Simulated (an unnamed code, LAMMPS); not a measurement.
# Liquid tetrahydrofuran at 320 K (91 atoms): cheaper and dearer calculations compared

Aim: see how far forces, energy, pressure and gap of liquid tetrahydrofuran at 320 K (91 atoms) move when the settings change, and what each change costs. A setting counts as converged where the r.m.s. difference of forces stays under 1 % of the r.m.s. force.

Program: the unnamed code. Level of theory: Kohn-Sham DFT, PBE+D4, PAW (set soft_2), plane waves. Results are calculated unless marked as measured.

Report form: the programs' logs are mostly left out.

## 1. The structure

The cell holds 91 atoms: 28 C, 7 O and 56 H. Its edges and angles: a = 9.802 Å, b = 9.802 Å, c = 9.802 Å, α = 90.0°, β = 90.0°, γ = 90.0°. 7 tetrahydrofuran placed at random, at 0.89 g/cm³; overlaps pushed apart, then 10 ps at 470 K with MMFF94 bonds, angles, torsions, charges and radii (Halgren, J. Comput. Chem. 17, 490 (1996)) in harmonic and 12-6 forms. Snapshot after 20 ps at 320 K and fixed volume.

Limits known from the start: The network of contacts between molecules at the start is that of the classical potential that made the cell, and needn't be the one that DFT or experiment would give. The density was typed from a rule of thumb and may lie off the real one at this temperature. Sampling is at Γ alone, for a cell whose shortest periodic width is 10 Å.

## 2. Making the structure

A classical potential makes the cell, at a small fraction of what the same run would cost in DFT.

This step: classical MD, MMFF94 bonds, angles, torsions, charges and radii (Halgren, J. Comput. Chem. 17, 490 (1996)) in harmonic and 12-6 forms (LAMMPS 22 Jul 2025 - Update 4).

File in.lmp:

```
# liquid tetrahydrofuran
units real
atom_style full
boundary p p p
bond_style harmonic
angle_style harmonic
dihedral_style opls
improper_style harmonic
special_bonds lj 0 0 0.5 coul 0 0 0.75
read_data data.lmp
neigh_modify delay 0 every 1 check yes one 4000
comm_modify cutoff 12.0
timestep 0.5
thermo_style custom step time temp pe press density
thermo_modify norm yes
# push overlapping molecules apart
pair_style soft 2.6
pair_coeff * * 0.0
variable a equal ramp(1,60)
fix ad all adapt 1 pair soft a * * v_a
velocity all create 470 445383 mom yes dist gaussian
fix lim all nve/limit 0.03
fix lan all langevin 470 470 50 445384 zero yes
thermo 1000
run 3000 post no
unfix ad
pair_style lj/cut/coul/long 8.8
pair_modify mix arithmetic tail yes
pair_coeff 1 1 0.0678 3.3680   # C
pair_coeff 2 2 0.0763 3.0430   # O
pair_coeff 3 3 0.0216 2.5400   # H
kspace_style pppm 1.0e-4
thermo 100
minimize 1e-5 1e-3 300 3000
# [... 15 lines left out ...]
compute msd all msd com yes
thermo 5000
fix md all nvt temp 320 320 100
run 20000 post no
print "== T320: mean square displacement over the hold $(c_msd[4]:%.2f) A^2"
unfix md
uncompute msd
write_dump all custom T320.dump id type xs ys zs modify sort id
```

Launch:

```
$ lmp -in in.lmp -log none -nocite
```

The input also reads data.lmp (atoms, bonds and types; not printed here).

## 3. Plane-wave single point

The first run fixes the reference, at a cutoff of 420 eV.

File input.yaml:

```yaml
crystal:
  lattice:
    - [9.80193, 0.0, 0.0]
    - [0.0, 9.80193, 0.0]
    - [0.0, 0.0, 9.80193]
  atoms:
    - { symbol: C, position: [0.8875, 0.78972, 0.35039] }
    - { symbol: C, position: [0.83231, 0.91762, 0.41488] }
    - { symbol: C, position: [0.93132, 0.94171, 0.53171] }
    - { symbol: O, position: [0.96182, 0.80763, 0.57613] }
    - { symbol: C, position: [0.9289, 0.71171, 0.47522] }
    - { symbol: H, position: [0.97756, 0.81507, 0.29515] }
    - { symbol: H, position: [0.82276, 0.73542, 0.27882] }
    - { symbol: H, position: [0.73187, 0.88596, 0.45724] }
    - { symbol: H, position: [0.82543, 0.00505, 0.34722] }
    - { symbol: H, position: [0.88963, 0.98915, 0.62203] }
    - { symbol: H, position: [0.03325, 0.98745, 0.50941] }
    - { symbol: H, position: [0.01147, 0.64235, 0.4526] }
    - { symbol: H, position: [0.83972, 0.65618, 0.49827] }
    - { symbol: C, position: [0.74012, 0.89156, 0.90477] }
    - { symbol: C, position: [0.59367, 0.88065, 0.93893] }
    - { symbol: C, position: [0.57032, 0.00977, 0.0195] }
    - { symbol: O, position: [0.70147, 0.04998, 0.07546] }
    - { symbol: C, position: [0.79288, 0.9524, 0.03479] }
    - { symbol: H, position: [0.75485, 0.97421, 0.83295] }
    - { symbol: H, position: [0.77453, 0.79638, 0.87347] }
    - { symbol: H, position: [0.57655, 0.79548, 0.01014] }
    - { symbol: H, position: [0.54091, 0.8685, 0.85031] }
    - { symbol: H, position: [0.49228, 0.98596, 0.10073] }
    - { symbol: H, position: [0.53341, 0.09428, 0.9544] }
    - { symbol: H, position: [0.89293, 0.99305, 0.01778] }
    - { symbol: H, position: [0.79535, 0.86691, 0.10119] }
    - { symbol: C, position: [0.6696, 0.42523, 0.89529] }
    - { symbol: C, position: [0.77122, 0.31922, 0.84605] }
    - { symbol: C, position: [0.75125, 0.294, 0.6981] }
    - { symbol: O, position: [0.69577, 0.41763, 0.64632] }
    - { symbol: C, position: [0.6701, 0.50376, 0.7605] }
    - { symbol: H, position: [0.70717, 0.48401, 0.98136] }
    - { symbol: H, position: [0.5702, 0.37765, 0.92224] }
    - { symbol: H, position: [0.76905, 0.22168, 0.90229] }
    - { symbol: H, position: [0.87496, 0.35641, 0.8635] }
    - { symbol: H, position: [0.68089, 0.20819, 0.68719] }
    - { symbol: H, position: [0.83334, 0.26196, 0.63387] }
    - { symbol: H, position: [0.75059, 0.57662, 0.76227] }
    - { symbol: H, position: [0.57886, 0.56295, 0.74577] }
    - { symbol: C, position: [0.21151, 0.73283, 0.85671] }
    - { symbol: C, position: [0.25608, 0.67934, 0.99385] }
    - { symbol: C, position: [0.16356, 0.75382, 0.08887] }
    - { symbol: O, position: [0.03539, 0.74773, 0.02348] }
    - { symbol: C, position: [0.06052, 0.74957, 0.87789] }
    - { symbol: H, position: [0.2343, 0.65663, 0.77931] }
    - { symbol: H, position: [0.26569, 0.81859, 0.83346] }
    - { symbol: H, position: [0.36294, 0.70473, 0.0103] }
    - { symbol: H, position: [0.25803, 0.56517, 0.99608] }
    - { symbol: H, position: [0.19995, 0.86164, 0.10136] }
    - { symbol: H, position: [0.16012, 0.69858, 0.19013] }
    - { symbol: H, position: [0.00545, 0.6607, 0.83185] }
    - { symbol: H, position: [0.02376, 0.85162, 0.83889] }
    - { symbol: C, position: [0.05447, 0.30045, 0.12306] }
    - { symbol: C, position: [0.13643, 0.17843, 0.16468] }
    - { symbol: C, position: [0.24343, 0.24936, 0.25204] }
    - { symbol: O, position: [0.17193, 0.35302, 0.3267] }
    - { symbol: C, position: [0.05444, 0.3808, 0.24914] }
    - { symbol: H, position: [0.95161, 0.28416, 0.08453] }
    - { symbol: H, position: [0.11399, 0.35432, 0.04959] }
    - { symbol: H, position: [0.17704, 0.11792, 0.07953] }
    - { symbol: H, position: [0.07438, 0.10095, 0.2227] }
    - { symbol: H, position: [0.32602, 0.294, 0.20306] }
    - { symbol: H, position: [0.28281, 0.17275, 0.32614] }
    - { symbol: H, position: [0.96905, 0.35831, 0.32101] }
    - { symbol: H, position: [0.05657, 0.49014, 0.22164] }
    - { symbol: C, position: [0.39374, 0.67742, 0.49005] }
    - { symbol: C, position: [0.52015, 0.64599, 0.40744] }
    - { symbol: C, position: [0.51092, 0.72591, 0.2765] }
    - { symbol: O, position: [0.3876, 0.80373, 0.2849] }
    - { symbol: C, position: [0.35655, 0.81503, 0.42819] }
    - { symbol: H, position: [0.42377, 0.69846, 0.59692] }
    - { symbol: H, position: [0.31098, 0.59327, 0.48079] }
    - { symbol: H, position: [0.52351, 0.5382, 0.39783] }
    - { symbol: H, position: [0.60802, 0.66218, 0.47034] }
    - { symbol: H, position: [0.49204, 0.67219, 0.18269] }
    - { symbol: H, position: [0.60759, 0.79292, 0.26611] }
    - { symbol: H, position: [0.41882, 0.89767, 0.4698] }
    - { symbol: H, position: [0.24802, 0.84616, 0.44989] }
    [... 7 atom lines left out ...]
    - { symbol: H, position: [0.42851, 0.28207, 0.55285] }
    - { symbol: H, position: [0.4515, 0.23268, 0.72463] }
    - { symbol: H, position: [0.25493, 0.42103, 0.59886] }
    - { symbol: H, position: [0.32655, 0.43269, 0.76152] }
    - { symbol: H, position: [0.22002, 0.13049, 0.84356] }
    - { symbol: H, position: [0.07398, 0.11658, 0.73559] }
kpoints:
  mp_grid: { grid: [1, 1, 1] }
hamiltonian:
  xc: pbe
  dispersion: d4
scf:
  occupations: { method: fixed }
output:
  forces: true
  stress: true
  populations: true
  dos:
    method: { smearing: { sigma: 0.08 } }
    de: 0.1
    projected: { site_lists: { C: [C], H: [H], O: [O] } }
  eigenvalues: true
  write_density: true
  write_potential: true
  volumetric_format: npy
```

Launch:

```
$ dft run input.yaml --threads 4 --pin off --max-ram 8192MiB --backend cpu --events-out ev --progress --plain --runs-dir out
```

The job ended after 7.9 s (4 threads of Arm Neoverse V2, shared host; peak memory 0.92 GiB; 28 s of CPU time).

The program notes that the exchange-correlation potential is rough where the density is thin.

The run gave:

```
free energy                                      : -11891.9029 eV
free energy per atom                             : -130.6803 eV/atom
SCF cycles                                       : 9
pressure                                         : 3.592 GPa
r.m.s. force component                           : 0.8439 eV/Å
longest force                                    : 3.455 eV/Å
Fermi energy                                     : -0.9992 eV
gap (highest filled to lowest empty level) : 4.293 eV
spilling of the projection                       : 0.01334
```

The r.m.s. force component of 0.84 eV/Å and the pressure of 3.6 GPa set the scale for the differences below.

## 4. Cutoff 500 eV

A higher cutoff tests whether the basis of the reference is converged. It goes from 420 to 500 eV.

input.yaml, the sections that differ from step 3:

```yaml
output:
  forces: true
  stress: true
  populations: intrinsic
  dos:
    method: { smearing: { sigma: 0.15 } }
    de: 0.1
    projected: { site_lists: { C: [C], H: [H], O: [O] } }
  eigenvalues: true
basis:
  ecutwfc: "500 eV"
# crystal, kpoints, hamiltonian, scf: as in step 3
```

It took 8.2 s on 4 threads; peak memory 1 GiB; 31 s of CPU time.

Forces differ from the reference by 5.5 meV/Å r.m.s., 0.65 % of their size, within a tolerance of 1 %; the energy by -2.7 meV/atom.

## 5. Functional LDA (no dispersion)

LDA has no gradient correction and tends to overbind. Besides, the dispersion term is dropped.

This step: Kohn-Sham DFT, LDA, PAW (set soft_2), plane waves (unnamed code).

input.yaml, the sections that differ from step 4:

```yaml
hamiltonian:
  xc: lda
output:
  forces: true
  stress: true
  populations: true
  dos:
    method: { smearing: { sigma: 0.1 } }
    de: 0.1
    projected: { site_lists: { C: [C], H: [H], O: [O] } }
  eigenvalues: true
# crystal, kpoints, scf: as in step 4
# basis: removed
```

The job ended after 5.2 s (4 threads; peak memory 0.83 GiB).

Keys that differ from the reference: hamiltonian.dispersion removed and hamiltonian.xc = "lda".

Forces differ from the reference by 285 meV/Å r.m.s., 34 % of their size; the pressure by -1.6 GPa and the gap by -0.29 eV.

## 6. Support functions medium

With localised support functions most steps grow linearly with size, though the diagonalisation grows faster unless the density matrix is cut; this run measures error and cost at this size. Besides, the program derives a nominal cutoff of 464 eV for this run, against the reference's 420.

This step: Kohn-Sham DFT, PBE+D4, PAW (set soft_2), localised support functions (medium) (unnamed code).

input.yaml, the sections that differ from step 5:

```yaml
hamiltonian:
  xc: pbe
  dispersion: d4
scf:
  occupations: { method: fixed }
  eigensolver: { kind: { support_functions: { accuracy: medium } } }
  max_iter: 150
output:
  forces: true
  stress: true
  populations: true
  dos:
    method: { smearing: { sigma: 0.08 } }
    de: 0.1
    projected: { site_lists: { C: [C], H: [H], O: [O] } }
  eigenvalues: true
# crystal, kpoints: as in step 5
```

Run time: 61 s. Hardware: 4 threads; peak memory 1.7 GiB.

The program notes that the band table was not solved further than the SCF left it and it switched symmetry off.

Keys that differ from the reference: support_functions.accuracy = "medium" and scf.max_iter = 150.

Forces differ from the reference by 6.3 meV/Å r.m.s., 0.75 % of their size, within a tolerance of 1 %; the energy by -3.9 meV/atom and the pressure by -0.023 GPa. It took 61 s and 13 cycles; the reference's time can't be set against it, since the two runs asked for unlike analyses.

## 7. Cutoff 350 eV

A lower cutoff means fewer plane waves; the question is what that does to the forces. It goes from 420 to 350 eV.

This step: Kohn-Sham DFT, PBE+D4, PAW (set soft_2), plane waves (unnamed code).

Changes to input.yaml since step 6:

```diff
@@ -14,4 +14,2 @@
   occupations: { method: fixed }
-  eigensolver: { kind: { support_functions: { accuracy: medium } } }
-  max_iter: 150
 output:
@@ -25 +23,3 @@
   eigenvalues: true
+basis:
+  ecutwfc: "350 eV"
```

Wall time 6.1 s (4 threads); peak memory 0.73 GiB.

The program notes that the cutoff lies under the one recommended for these potentials.

Forces differ from the reference by 25 meV/Å r.m.s., 3.0 % of their size, over a tolerance of 1 %; the energy by +21 meV/atom and the pressure by +0.14 GPa.

## 8. All settings compared

Differences are against the plane-wave reference (Kohn-Sham DFT, PBE+D4, PAW (set soft_2), plane waves), whose r.m.s. force component is 0.844 eV/Å. Energies are set beside the reference only for runs with its functional, potentials and electron count. The program adds a Pulay correction for the finite basis to its stress, so pressure follows the cutoff otherwise than in a code without one. Times are for 4 threads of Arm Neoverse V2, shared host. The reference's time includes grids, which some other runs skip.

```csv
run,"Δ force, r.m.s. (meV/Å)",share of r.m.s. force (%),Δ energy (meV/atom),Δ pressure (GPa),Δ gap (eV),cycles,time,host memory (GiB)
reference,-,-,-,-,-,9,7.9 s,0.92
cutoff 500 eV,5.47,0.649,-2.67,-0.0093,6.0e-4,9,8.2 s,1.0
functional LDA (no dispersion),285,33.7,-,-1.61,-0.288,10,5.2 s,0.83
support functions medium,6.33,0.750,-3.85,-0.0234,3.0e-4,13,61 s,1.7
cutoff 350 eV,25.3,3.00,20.8,0.138,-0.0046,9,6.1 s,0.73
```

## 9. What the reference run shows

The comparisons rest on this run, so its electronic structure is set out here.

Length of the force by element:

| element | coordination | atoms | mean length of the force (eV/Å) | spread | least | most |
| --- | --- | --- | --- | --- | --- | --- |
| C | all | 28 | 1.69 | 0.732 | 0.732 | 3.46 |
| H | all | 56 | 1.05 | 0.656 | 0.195 | 3.24 |
| O | all | 7 | 1.29 | 0.545 | 0.485 | 2.05 |

Löwdin charges by element (they lack the spilled electrons, 0.031 e an atom on average):

| element | coordination | atoms | mean charge (e) | spread | least | most |
| --- | --- | --- | --- | --- | --- | --- |
| C | all | 28 | -0.172 | 0.116 | -0.316 | -0.0369 |
| H | all | 56 | 0.181 | 0.0175 | 0.140 | 0.219 |
| O | all | 7 | -0.360 | 0.0073 | -0.368 | -0.348 |

States in the cell by windows of 1 eV, zero at the Fermi level; the larger projections on atomic orbitals stand beside the total:

```
from (eV)  to (eV)  total   C p  H s  O p  C s
      -18      -15    0.0   0.0  0.0  0.0  0.0
      -15      -14   13.5   2.5  2.4  0.1  7.2
      -14      -13    0.6   0.1  0.1  0.0  0.3
      -13      -12   13.9   1.3  2.9  1.9  7.6
      -12      -10    0.0   0.0  0.0  0.0  0.0
      -10       -9   17.9   5.7  4.6  1.5  5.3
       -9       -8   10.1   3.2  2.7  0.6  3.0
       -8       -7    8.0   5.0  1.6  1.0  0.1
       -7       -6   20.0  12.0  4.1  2.8  0.3
       -6       -5   14.3   7.6  3.6  2.5  0.4
       -5       -4   25.4  14.1  7.0  3.7  0.3
       -4       -3   14.7   9.7  3.1  1.6  0.2
       -3       -2   36.0  20.8  9.3  4.8  0.3
       -2       -1    7.6   3.2  1.0  2.8  0.1
       -1        0    9.9   1.0  2.0  6.7  0.0
        0        1    4.1   0.4  0.8  2.8  0.0
        1        4    0.0   0.0  0.0  0.0  0.0
        4        5    2.2   0.3  1.0  0.0  0.4
```

The curve was stored every 0.10 eV, coarse against its broadening of 0.08 eV, so these counts are rough.

With fixed occupations the program's Fermi level is the highest filled level; weight inside the gap is the broadening of levels at its edges.

Between -21 and -18 eV lie 14 more states.

The levels nearest the highest filled one (over half full), pooled over k-points and spins:

```csv
level less the highest filled one (eV),occupation
-0.178,2
-0.106,2
-0.0742,2
-0.049,2
-0.0357,2
0,2
4.29,0
5.04,0
5.18,0
5.31,0
5.36,0
5.55,0
```

Electrostatic potential energy in the ac plane at fractional y = 0.282, with atoms of C and H and O within 0.2 Å of it. With pseudopotentials it is smooth inside the atoms' cores, unlike the true potential.

Ten even steps from '0' (-42 eV) to '9' (5 eV), each cell a mean:
```
9999999999999999999999999999
9999999999999999999988899999
9999999999999999999863379999
9999999999999999999840068999
9997448999999999999863479999
9993004889998899999854689999
9995105778778899998500179999
9999778775236899998500168999
9999999873005899999854415999
9999999986335899999998868999
9999999999830699999999999999
9999999999976899999999999999
9999999999999999999999999999
9999999999999999999999999999
9999999999999999999999999999
9999878899999999999999999999
9998764479999999999999999999
9888840037999999999999999999
8888862121699999999999999999
6347887763799999999999999998
2004899998999999999999999977
3015899999999999999999999711
7668999999999999999999999855
9999999999999999999999999999
```
Columns run along a (9.8 Å; values clipped at the 3rd and 97th percentile), rows up along c (9.8 Å). Atoms in or near the plane, at fractional coordinates: C at (0.75, 0.70), H at (0.83, 0.63), C at (0.05, 0.12), H at (0.95, 0.08), H at (0.33, 0.20), O at (0.16, 0.75), H at (0.43, 0.55).

(Continued in part 2 of 2.)

[Logs are printed without paths, hosts, clocks, repeated set-up lines and the standing remarks that a program may print on its own settings, such as how far it seeks lower states.]

[Hosts, paths, dates, database ids (printed as entryN), source tags and the programs' standing remarks are cut or masked in the printed files.]

[The MMFF94 radii named for the starting cell were scaled by 0.96; in molecules described by MMFF94, hydrogen bound to N, O or S took a small fixed 12-6 site in their place.]
